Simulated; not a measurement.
## Charge state 0 of H_i (bond centre, by F) in LiF (Fm-3m)

Wanted: the geometry of H_i (bond centre, by F) at charge 0 in LiF (Fm-3m), and the states that it brings. We take a cell of 54 host atoms with 1 H put in.

Main program and level: unnamed code; plane-wave PAW DFT, PBEsol and HSE06; relaxation and single points of a defect supercell.

**1. The starting structure**

The cell holds 55 atoms: 27 Li, 27 F and 1 H. Cell: a = 8.499 Å, b = 8.499 Å, c = 8.499 Å, α = 60.0°, β = 60.0°, γ = 60.0°. It derives from LiF (space group Fm-3m). Nearest the centre at fractional (0.417, 0.583, 0.583): H55 at 0.00 Å, F28 at 1.00 Å, Li35 at 1.00 Å, Li29 at 2.24 Å, Li33 at 2.24 Å, Li47 at 2.24 Å, Li51 at 2.24 Å, F16 at 2.24 Å.

As a file:

```xyz
55
Lattice="0.0000 6.0099 6.0099 6.0099 0.0000 6.0099 6.0099 6.0099 0.0000" Properties=species:S:1:pos:R:3 pbc="T T T"
Li    0.0000    0.0000    0.0000
F     2.0033    2.0033    2.0033
Li    2.0033    2.0033    0.0000
F     4.0066    4.0066    2.0033
Li    4.0066    4.0066    0.0000
F     6.0099    6.0099    2.0033
Li    2.0033    0.0000    2.0033
F     4.0066    2.0033    4.0066
Li    4.0066    2.0033    2.0033
F     6.0099    4.0066    4.0066
Li    6.0099    4.0066    2.0033
F     8.0132    6.0099    4.0066
Li    4.0066    0.0000    4.0066
F     6.0099    2.0033    6.0099
Li    6.0099    2.0033    4.0066
F     8.0132    4.0066    6.0099
Li    8.0132    4.0066    4.0066
F    10.0165    6.0099    6.0099
Li    0.0000    2.0033    2.0033
F     2.0033    4.0066    4.0066
Li    2.0033    4.0066    2.0033
F     4.0066    6.0099    4.0066
Li    4.0066    6.0099    2.0033
F     6.0099    8.0132    4.0066
Li    2.0033    2.0033    4.0066
F     4.0066    4.0066    6.0099
Li    4.0066    4.0066    4.0066
F     6.0099    6.0099    6.0099
Li    6.0099    6.0099    4.0066
F     8.0132    8.0132    6.0099
Li    4.0066    2.0033    6.0099
F     6.0099    4.0066    8.0132
Li    6.0099    4.0066    6.0099
F     8.0132    6.0099    8.0132
Li    8.0132    6.0099    6.0099
F    10.0165    8.0132    8.0132
Li    0.0000    4.0066    4.0066
F     2.0033    6.0099    6.0099
Li    2.0033    6.0099    4.0066
F     4.0066    8.0132    6.0099
Li    4.0066    8.0132    4.0066
F     6.0099   10.0165    6.0099
Li    2.0033    4.0066    6.0099
F     4.0066    6.0099    8.0132
Li    4.0066    6.0099    6.0099
F     6.0099    8.0132    8.0132
Li    6.0099    8.0132    6.0099
F     8.0132   10.0165    8.0132
Li    4.0066    4.0066    8.0132
F     6.0099    6.0099   10.0165
Li    6.0099    6.0099    8.0132
F     8.0132    8.0132   10.0165
Li    8.0132    8.0132    8.0132
F    10.0165   10.0165   10.0165
H     7.0115    6.0099    6.0099
```

Screening for the image-charge correction: ε∞ = 2.09, ε0 = 9.46, from a response run on this crystal (DFPT, PBEsol) at that run's own cell.

The cell's shortest repeat is 8.5 Å.

Spin is on, and the cell's moment is fixed at 1 μB.

**2. Relaxing the atoms, PBEsol**

Random displacements of about 0.05 Å break the site symmetry at the start, so that the relaxation can reach a distorted minimum if there is one. Forces are taken at one point at (¼, ¼, ¼). The electron count is odd, so at least one spin is unpaired; this run locks the moment at 1 μB.

Input file q0_M1.relax/input.yaml:

```yaml
crystal:
  lattice:
    - [0.0, 2.00329385, 2.00329385]
    - [2.00329385, 0.0, 2.00329385]
    - [2.00329385, 2.00329385, 0.0]
  atoms:
    - { symbol: Li, position: [0.0, 0.0, 0.0] }
    - { symbol: F, position: [0.5, 0.5, 0.5] }
  supercell: [3, 3, 3]
  defects:
    - { interstitial: { symbol: H, position: [0.416667, 0.583333, 0.583333] } }
basis:
  ecutwfc: 420
  xc_grid: 2
hamiltonian:
  xc: pbesol
  pseudopotentials: { kind: paw, paw: { folder: soft_1 }, xc_functional: pbe }
kpoints:
  mp_grid: { grid: [1, 1, 1], shift: [0.25, 0.25, 0.25] }
magnetization:
  spin_polarized: true
  initial_magnetization: 1
  spin_locking: { lock_magnetization: hard }
scf:
  occupations: { method: fixed }
  max_iter: 100
output:
  forces: true
  charged_corrections:
    epsilon: 2.09
    static_epsilon: 9.46
    defect_position: [0.416667, 0.583333, 0.583333]
relax:
  f_tol: 0.02
  max_steps: 60
  random_displacement: { amplitude: 0.05, seed: 4066 }
checkpoint:
  write: "../q0_M1.relax.run"
  compress: false
  write_wavefunctions: true
  write_every: 100000
```

Command:

```
dft run input.yaml --threads 4 --pin off --max-ram 14131MiB --backend cpu --events-out ev --progress --plain --runs-dir out
```

Numbers of over 12 decimals in the logs are rounded to 6 here.

The program printed:

```text
[... repeated set-up lines and file paths are left out, and long positions are rounded to six places ...]
Engine: dft, aarch64-unknown-linux-gnu
Pseudopotentials: kind: paw
Pseudopotential: Li, paw, valence charge 3, recommended cutoff 420 eV (normal), soft_1/Li.paw
Pseudopotential: F, paw, valence charge 7, recommended cutoff 420 eV (normal), soft_1/F.paw
Pseudopotential: H, paw, valence charge 1, recommended cutoff 420 eV (normal), soft_1/H.paw
Functional definition: PBEsol
  exchange = pbesol_x
  correlation = pbesol_c
Crystal: 55 atoms, lattice volume = 434.138 Å³
Basis set: ecut = 420 eV, 8441 PW (Γ), exchange–correlation on 120×120×120 points (8 copies of the dense FFT grid, shifted against one another)
Bands: 191, of which v1, the nominal top of the filled ones, is band 136 counted from 1 (135 counted from 0)
Symmetry: 1 space group operations
k-points: 1
Non-local potential: Li, projectors of the file, l = 0: 3, l = 1: 2, l = 2: 1
Non-local potential: F, projectors of the file, l = 0: 2, l = 1: 2, l = 2: 1
Non-local potential: H, projectors of the file, l = 0: 2, l = 1: 1
PAW form: soft (Blöchl's): semilocal exchange-correlation on the pseudo side does not see the compensation charge
PAW frozen core: F, regenerated for the run's functional, and the local potential with it (the file was generated under x = pbe(κ = 0.804, μ = 0.219515), c = pbe(β = 0.066725))
PAW one-centre angular grid: Li, 110 points (default); XC on 64 Gauss nodes
PAW one-centre angular grid: F, 110 points (default); XC on 64 Gauss nodes
PAW one-centre angular grid: H, 110 points (default); XC on 64 Gauss nodes
Initial density: superposition of atomic densities (chi_scale 0.1, normalization cell, long waves kept (reshape's long-wave potential 0.07 eV rms))
Starting moments: Σ|m| = 1 μB on 55 of 55 sites
Initial wavefunctions: pseudopotential atomic-orbital guess
Functional: x = pbesol(κ = 0.804, μ = 0.123457), c = pbesol(β = 0.046)
SCF iter   1: F=—  HF=-27181.463736 eV  |F-HF|=—  |Δ(HF+E_count)|=         —  Δρ=3.55e-2 (↑3.46e-2 ↓3.55e-2)  dr2=1.13e1  dr2_m=5.03e-1  M=1.000 μB ∫|m|=1.024 μB  β_m=0.30  ethr=3.10e-3  ⟨swp⟩=4.0  Hψ=1164  notcnv=0  defer=94
preconditioner: auto → Resta (q_TF=auto, 2.522 Å⁻¹)  ε∞=3.2  [insulator: Δε(μ)=1.980 eV  Ē_g=15.186 eV  n_scr=112 (ndim 8)  ℏωp=22.8 eV  f_vac=0.000  ε∞_Penn≈3.2]
spin=Collinear: Resta preconditioning applied to the charge; magnetization (m = ρ↑ − ρ↓) channel mixes plain (no charge-response kernel on spin).
SCF iter   2: F=—  HF=-27181.743725 eV  |F-HF|=—  |Δ(HF+E_count)|=   2.80e-1  Δρ=2.36e-2 (↑2.35e-2 ↓2.36e-2)  dr2=4.92e0  dr2_m=2.48e-1  M=1.000 μB ∫|m|=1.021 μB  β_m=0.56  ethr=3.10e-3  ⟨swp⟩=2.0  Hψ=405  notcnv=0  defer=105
SCF iter   3: F=—  HF=-27183.222953 eV  |F-HF|=—  |Δ(HF+E_count)|=    1.48e0  Δρ=6.54e-3 (↑6.31e-3 ↓6.54e-3)  dr2=4.66e-1  dr2_m=6.68e-3  M=1.000 μB ∫|m|=1.023 μB  β_m=0.61  ethr=1.81e-3  ⟨swp⟩=3.0  Hψ=469  notcnv=0  defer=101
SCF iter   4: F=—  HF=-27183.283304 eV  |F-HF|=—  |Δ(HF+E_count)|=   6.04e-2  Δρ=1.36e-3 (↑1.28e-3 ↓1.36e-3)  dr2=1.54e-2  dr2_m=1.08e-3  M=1.000 μB ∫|m|=1.027 μB  β_m=0.80  ethr=1.72e-4  ⟨swp⟩=2.0  Hψ=565  notcnv=0  defer=107
SCF iter   5: F=—  HF=-27183.301773 eV  |F-HF|=—  |Δ(HF+E_count)|=   1.85e-2  Δρ=6.22e-4 (↑6.22e-4 ↓5.78e-4)  dr2=3.39e-3  dr2_m=1.50e-5  M=1.000 μB ∫|m|=1.027 μB  β_m=0.70  ethr=5.68e-6  ⟨swp⟩=2.5  Hψ=566  notcnv=0  defer=107
SCF iter   6: F=—  HF=-27183.302016 eV  |F-HF|=—  |Δ(HF+E_count)|=   2.43e-4  Δρ=1.24e-4 (↑1.24e-4 ↓1.11e-4)  dr2=1.23e-4  dr2_m=4.11e-6  M=1.000 μB ∫|m|=1.027 μB  β_m=0.79  ethr=1.25e-6  ⟨swp⟩=2.5  Hψ=511  notcnv=0  defer=107
SCF iter   7: F=—  HF=-27183.302142 eV  |F-HF|=—  |Δ(HF+E_count)|=   1.27e-4  Δρ=2.17e-5 (↑2.17e-5 ↓2.12e-5)  dr2=5.20e-6  dr2_m=7.28e-8  M=1.000 μB ∫|m|=1.027 μB  β_m=0.81  ethr=4.55e-8  ⟨swp⟩=2.0  Hψ=514  notcnv=0  defer=107
SCF iter   8: F=-27183.302149 eV  HF=-27183.302150 eV  |F-HF|=2.06e-7  |Δ(HF+E_count)|=   7.11e-6  Δρ=9.19e-6 (↑9.19e-6 ↓8.77e-6)  dr2=8.07e-7  dr2_m=1.51e-8  M=1.000 μB ∫|m|=1.027 μB  ethr=1.92e-9  ⟨swp⟩=3.0  Hψ=794  notcnv=0
SCF 1 converged in 8 iterations: F = -27183.302149 eV  dr2 = 8.07e-7
  greatest PAW one-centre occupation: 1.000 electrons in one spin orbital (limit 2), on the Li atom at site 34 (counted from 0), in its partial waves of l = 0
relax step   1: F+E_penalty+E_count = -27183.30214931 eV  Δ(F+E_penalty+E_count) = +0.000e0 eV  max|allowed force component| = 1.556e1 eV/Å  Δτ_max = 0.0000 Å  (8 SCF iters, dr2 threshold 1.00e-5 eV, accepted)
[... the SCF cycles and remarks between the steps are left out from here to the last step ...]
relax step   2: F+E_penalty+E_count = -27186.22512903 eV  Δ(F+E_penalty+E_count) = -2.923e0 eV  max|allowed force component| = 8.187e0 eV/Å  Δτ_max = 0.1463 Å  (5 SCF iters, dr2 threshold 1.00e-4 eV, accepted)
relax step   3: F+E_penalty+E_count = -27187.97001150 eV  Δ(F+E_penalty+E_count) = -1.745e0 eV  max|allowed force component| = 2.666e0 eV/Å  Δτ_max = 0.1985 Å  (6 SCF iters, dr2 threshold 1.00e-4 eV, accepted)
relax step   4: F+E_penalty+E_count = -27188.44936920 eV  Δ(F+E_penalty+E_count) = -4.794e-1 eV  max|allowed force component| = 1.615e-1 eV/Å  Δτ_max = 0.2000 Å  (6 SCF iters, dr2 threshold 1.00e-4 eV, accepted)
relax step   5: F+E_penalty+E_count = -27188.52557555 eV  Δ(F+E_penalty+E_count) = -7.621e-2 eV  max|allowed force component| = 2.572e-1 eV/Å  Δτ_max = 0.2000 Å  (8 SCF iters, dr2 threshold 1.63e-6 eV, accepted)
relax step   6: F+E_penalty+E_count = -27188.61552820 eV  Δ(F+E_penalty+E_count) = -8.995e-2 eV  max|allowed force component| = 2.964e-1 eV/Å  Δτ_max = 0.1964 Å  (7 SCF iters, dr2 threshold 4.13e-6 eV, accepted)
relax step   7: F+E_penalty+E_count = -27188.70728137 eV  Δ(F+E_penalty+E_count) = -9.175e-2 eV  max|allowed force component| = 2.385e-1 eV/Å  Δτ_max = 0.1954 Å  (6 SCF iters, dr2 threshold 8.79e-5 eV, accepted)
relax step   8: F+E_penalty+E_count = -27188.77959198 eV  Δ(F+E_penalty+E_count) = -7.231e-2 eV  max|allowed force component| = 1.823e-1 eV/Å  Δτ_max = 0.2000 Å  (6 SCF iters, dr2 threshold 3.69e-5 eV, accepted)
relax step   9: F+E_penalty+E_count = -27188.83197794 eV  Δ(F+E_penalty+E_count) = -5.239e-2 eV  max|allowed force component| = 9.232e-2 eV/Å  Δτ_max = 0.2000 Å  (6 SCF iters, dr2 threshold 1.94e-5 eV, accepted)
relax step  10: F+E_penalty+E_count = -27188.84709200 eV  Δ(F+E_penalty+E_count) = -1.511e-2 eV  max|allowed force component| = 1.243e-2 eV/Å  Δτ_max = 0.1285 Å  (7 SCF iters, dr2 threshold 2.19e-6 eV, accepted)
relax step  11: F+E_penalty+E_count = -27188.84709210 eV  Δ(F+E_penalty+E_count) = -9.725e-8 eV  max|allowed force component| = 1.231e-2 eV/Å  Δτ_max = 0.0000 Å  (4 SCF iters, accepted)
relax step  12: F+E_penalty+E_count = -27188.72958317 eV  Δ(F+E_penalty+E_count) = +1.175e-1 eV  max|allowed force component| = 4.803e-1 eV/Å  Δτ_max = 0.1945 Å  (8 SCF iters, rejected (line search))
SCF iter   1: F=—  HF=-27188.757463 eV  |F-HF|=—  |Δ(HF+E_count)|=         —  Δρ=4.82e-3 (↑4.82e-3 ↓3.76e-3)  dr2=4.87e-2  dr2_m=5.04e-2  M=1.000 μB ∫|m|=1.044 μB  β_m=0.30  ethr=1.73e-4  ⟨swp⟩=5.0  Hψ=696  notcnv=0  defer=107
SCF iter   2: F=—  HF=-27188.800012 eV  |F-HF|=—  |Δ(HF+E_count)|=   4.25e-2  Δρ=3.58e-3 (↑3.58e-3 ↓2.45e-3)  dr2=2.16e-2  dr2_m=2.61e-2  M=1.000 μB ∫|m|=1.043 μB  β_m=0.62  ethr=1.80e-5  ⟨swp⟩=2.5  Hψ=566  notcnv=0  defer=107
SCF iter   3: F=—  HF=-27188.846607 eV  |F-HF|=—  |Δ(HF+E_count)|=   4.66e-2  Δρ=6.70e-4 (↑6.70e-4 ↓6.57e-4)  dr2=3.48e-3  dr2_m=4.96e-4  M=1.000 μB ∫|m|=1.042 μB  β_m=0.58  ethr=7.97e-6  ⟨swp⟩=3.0  Hψ=512  notcnv=0  defer=107
SCF iter   4: F=—  HF=-27188.846659 eV  |F-HF|=—  |Δ(HF+E_count)|=   5.15e-5  Δρ=1.28e-4 (↑1.00e-4 ↓1.28e-4)  dr2=8.83e-5  dr2_m=1.58e-5  M=1.000 μB ∫|m|=1.042 μB  β_m=0.73  ethr=1.28e-6  ⟨swp⟩=2.0  Hψ=489  notcnv=0  defer=107
SCF iter   5: F=—  HF=-27188.847277 eV  |F-HF|=—  |Δ(HF+E_count)|=   6.18e-4  Δρ=3.06e-5 (↑2.65e-5 ↓3.06e-5)  dr2=9.26e-6  dr2_m=5.60e-7  M=1.000 μB ∫|m|=1.042 μB  β_m=0.78  ethr=3.26e-8  ⟨swp⟩=2.0  Hψ=516  notcnv=0  defer=94
SCF iter   6: F=—  HF=-27188.847279 eV  |F-HF|=—  |Δ(HF+E_count)|=   2.40e-6  Δρ=1.48e-5 (↑1.48e-5 ↓1.47e-5)  dr2=2.10e-6  dr2_m=4.44e-8  M=1.000 μB ∫|m|=1.042 μB  β_m=0.69  ethr=3.42e-9  ⟨swp⟩=2.5  Hψ=530  notcnv=0  defer=94
SCF iter   7: F=—  HF=-27188.847279 eV  |F-HF|=—  |Δ(HF+E_count)|=   3.07e-7  Δρ=5.44e-6 (↑4.29e-6 ↓5.44e-6)  dr2=2.07e-7  dr2_m=2.67e-8  M=1.000 μB ∫|m|=1.042 μB  β_m=0.82  ethr=7.73e-10  ⟨swp⟩=2.5  Hψ=490  notcnv=0  defer=94
SCF iter   8: F=-27188.847279 eV  HF=-27188.847279 eV  |F-HF|=1.77e-9  |Δ(HF+E_count)|=   1.03e-7  Δρ=1.09e-6 (↑1.07e-6 ↓1.09e-6)  dr2=1.14e-8  dr2_m=8.48e-10  M=1.000 μB ∫|m|=1.042 μB  ethr=3.69e-11  ⟨swp⟩=3.0  Hψ=930  notcnv=0
SCF 13 converged in 8 iterations: F = -27188.847279 eV  dr2 = 1.14e-8
relax step  13: F+E_penalty+E_count = -27188.84727912 eV  Δ(F+E_penalty+E_count) = -1.870e-4 eV  max|allowed force component| = 1.476e-2 eV/Å  Δτ_max = 0.0271 Å  (8 SCF iters, accepted)
NSCF: frozen V_eff on 1 k-points
the band table was solved once a step of the walk had ended and its energy, with any forces and stress, was formed, with the checks that follow a solve (1798 applications of the Hamiltonian). They found nothing against the state; [...]
SCF converged after 8 iterations
Stability checked in part: among states of this total moment the steps that led to this state did not find it unstable. No probe was made; neither looks for a lower state of another moment (fixed_total_moment; see scf.lower_state_search)
Magnetization: 1.0000 μB (136.0000 up, 135.0000 down)
Absolute magnetization: 1.0420 μB (∫|ρ↑−ρ↓|, with the PAW one-centre terms)
Spin contamination: 0.0016 ħ² per cell (⟨S²⟩ above its minimum at these occupations)
Per-site moments (μB) at R_I (Å): [(2.370157190975073e-6, 0.825122), (5.1191528145368146e-8, 0.822768), (-2.8974708055523746e-7, 0.824990), [... 52 left out ...]
Free energy (F): -27188.847279 eV
Harris-Foulkes:  -27188.847279 eV  (|F-HF|=1.77e-9)
Internal energy: -27188.847279 eV  (E = F + TS)
E sigma→0 (E₀):  -27188.847279 eV
Fermi energy:    4.771646 (↑ 4.771646, ↓ 1.070225) eV
--- Per-component energies (eV) ---
  E_band       = -3128.989322
  E_kinetic    = 5842.121922
  E_local      = -17484.634941  (includes V_loc(G=0)·N_el)
  E_nonlocal   = 1842.051000
  E_hartree    = 6046.818091
  E_xc         = -2327.833672
  E_vxc        = -3007.480264  (∫ρ·V_xc dr)
  E_paw        = -5965.724215  (= ΣΔE_a)
  E_vpaw       = -2414.711968  (= ΣTr[D̂ρ^β])
  E_aug_tail   = 0.025562  (compensation charges beyond the density's cutoff)
  E_ewald      = -15142.816978
  E_core_change = 1.145952  (= ΣΔE_core)
  E_smearing   = -0.000000  (= −TS)
  E_closure    = -0.000000  (closes the sum)
  Σ components = -27188.847279   (vs F -27188.847279, Δ=0.00e0)
--- Forces (eV/Å), atoms counted from 1 ---
  atom   1  Li     0.00170304    -0.00044742    -0.00028613
  atom   2  F     -0.00136121     0.00124350     0.00205001
  [... 9 atoms left out ...]
  atom  12  F     -0.00013054    -0.00151623     0.00045809
  [... 3 atoms left out ...]
  atom  16  F     -0.00055670     0.00062152    -0.00120062
  [... 11 atoms left out ...]
  atom  28  F      0.00246019    -0.00408014    -0.00346720
  atom  29  Li     0.00191039     0.00051634     0.00519921
  [... 3 atoms left out ...]
  atom  33  Li     0.00266198     0.00456735    -0.00006926
  atom  34  F      0.01165510    -0.01475807     0.01115023
  atom  35  Li    -0.00614083     0.00247703     0.00185718
  [... 11 atoms left out ...]
  atom  47  Li    -0.00087640    -0.00617491     0.00209858
  [... 3 atoms left out ...]
  atom  51  Li    -0.00123873     0.00257160    -0.00540094
  [... 3 atoms left out ...]
  atom  55  H     -0.00522313    -0.00679745    -0.00992525
  max |Σ_I F_I| component: 3.11e-5 eV/Å
--- Band table (eV) ---
  k-point 0 ↑: bands = ["-39.2523", "-39.2390", "-39.2383", "-39.2379", [... 183 left out ...] "18.6601", "18.8811", "18.8854", "19.1451"]
  k-point 0 ↓: bands = ["-39.2401", "-39.2272", "-39.2266", "-39.2261", [... 183 left out ...] "18.7566", "19.0416", "19.0456", "19.2304"]
--- Relaxed structure (13 steps of the walk, 12 accepted, 0 SCFs on fresh bases) ---
  F+E_penalty+E_count = -27188.84727912 eV   max|allowed force component| = 1.476e-2 eV/Å
  atoms:
    - { symbol: Li, position: [-0.002183, -0.000429, 7.312145595745169e-5] }
    - { symbol: F, position: [0.164308, 0.166141, 0.166690] }
    [... 9 atoms left out ...]
    - { symbol: F, position: [0.163718, 0.499915, 0.833786] }
    [... 3 atoms left out ...]
    - { symbol: F, position: [0.163737, 0.833256, 0.500447] }
    [... 11 atoms left out ...]
    - { symbol: F, position: [0.489744, 0.491559, 0.492114] }
    - { symbol: Li, position: [0.330203, 0.331960, 0.665663] }
    [... 3 atoms left out ...]
    - { symbol: Li, position: [0.330246, 0.665123, 0.332487] }
    - { symbol: F, position: [0.490191, 0.856397, 0.492396] }
    - { symbol: Li, position: [0.316484, 0.671101, 0.671646] }
    [... 11 atoms left out ...]
    - { symbol: Li, position: [0.669396, 0.318147, 0.671837] }
    [... 3 atoms left out ...]
    - { symbol: Li, position: [0.669442, 0.671339, 0.318597] }
    [... 3 atoms left out ...]
    - { symbol: H, position: [0.581558, 0.582944, 0.583274] }
```

The job ended after 75 s (4 threads of Arm Neoverse V2, shared host; peak memory 1.2 GiB).

Step by step:

```
step  energy less that of the first step (eV)  largest force component (eV/Å)
   1                                   0.0000                         15.5562
   2                                  -2.9230                          8.1874
   3                                  -4.6679                          2.6660
   4                                  -5.1472                          0.1615
   5                                  -5.2234                          0.2572
   6                                  -5.3134                          0.2964
   7                                  -5.4051                          0.2385
   8                                  -5.4774                          0.1823
   9                                  -5.5298                          0.0923
  10                                  -5.5449                          0.0124
  11                                  -5.5449                          0.0123
  12                                  -5.4274                          0.4803
  13                                  -5.5451                          0.0148
```

Relaxation step 12 was tried and not accepted.

The atoms that moved most (Å, from the sites as typed, ahead of the random displacement, the mean shift of all atoms taken out):

```
atom      dx      dy      dz  length
 H55  -0.001   0.985   0.986   1.393
 F28  -0.097  -0.115  -0.115   0.190
 F30   0.095   0.076  -0.111   0.165
 F34   0.094  -0.111   0.077   0.164
 F46  -0.093   0.077   0.077   0.144
Li35   0.058  -0.077  -0.078   0.124
Li51  -0.059  -0.078   0.042   0.106
Li47  -0.059   0.041  -0.078   0.106
```

The largest force component ends at 0.0148 eV/Å, within the tolerance of 0.02 eV/Å. The energy fell by 5.55 eV, counted from the randomly displaced start.

Neighbours of H55 at the end:

```
atom  distance (Å)
Li53         1.836
Li51         1.837
Li47         1.838
Li35         1.840
 F46         1.896
 F34         1.898
 F30         1.899
 F28         1.904
```

(Part 1 of 3 ends here.)

[Logs are printed without paths, hosts, clocks, repeated set-up lines and the standing remarks that a program may print on its own settings, such as how far it seeks lower states.]

[Hosts, paths, dates, database ids (printed as entryN), source tags and the programs' standing remarks are cut or masked in the printed files.]

[A defect's name tells the site on which it was built; relaxed atoms can leave that site.]

[For some hosts the program warned that the k-mesh of the response run may be too coarse for force constants and the static dielectric constant; such warnings are not shown here.]
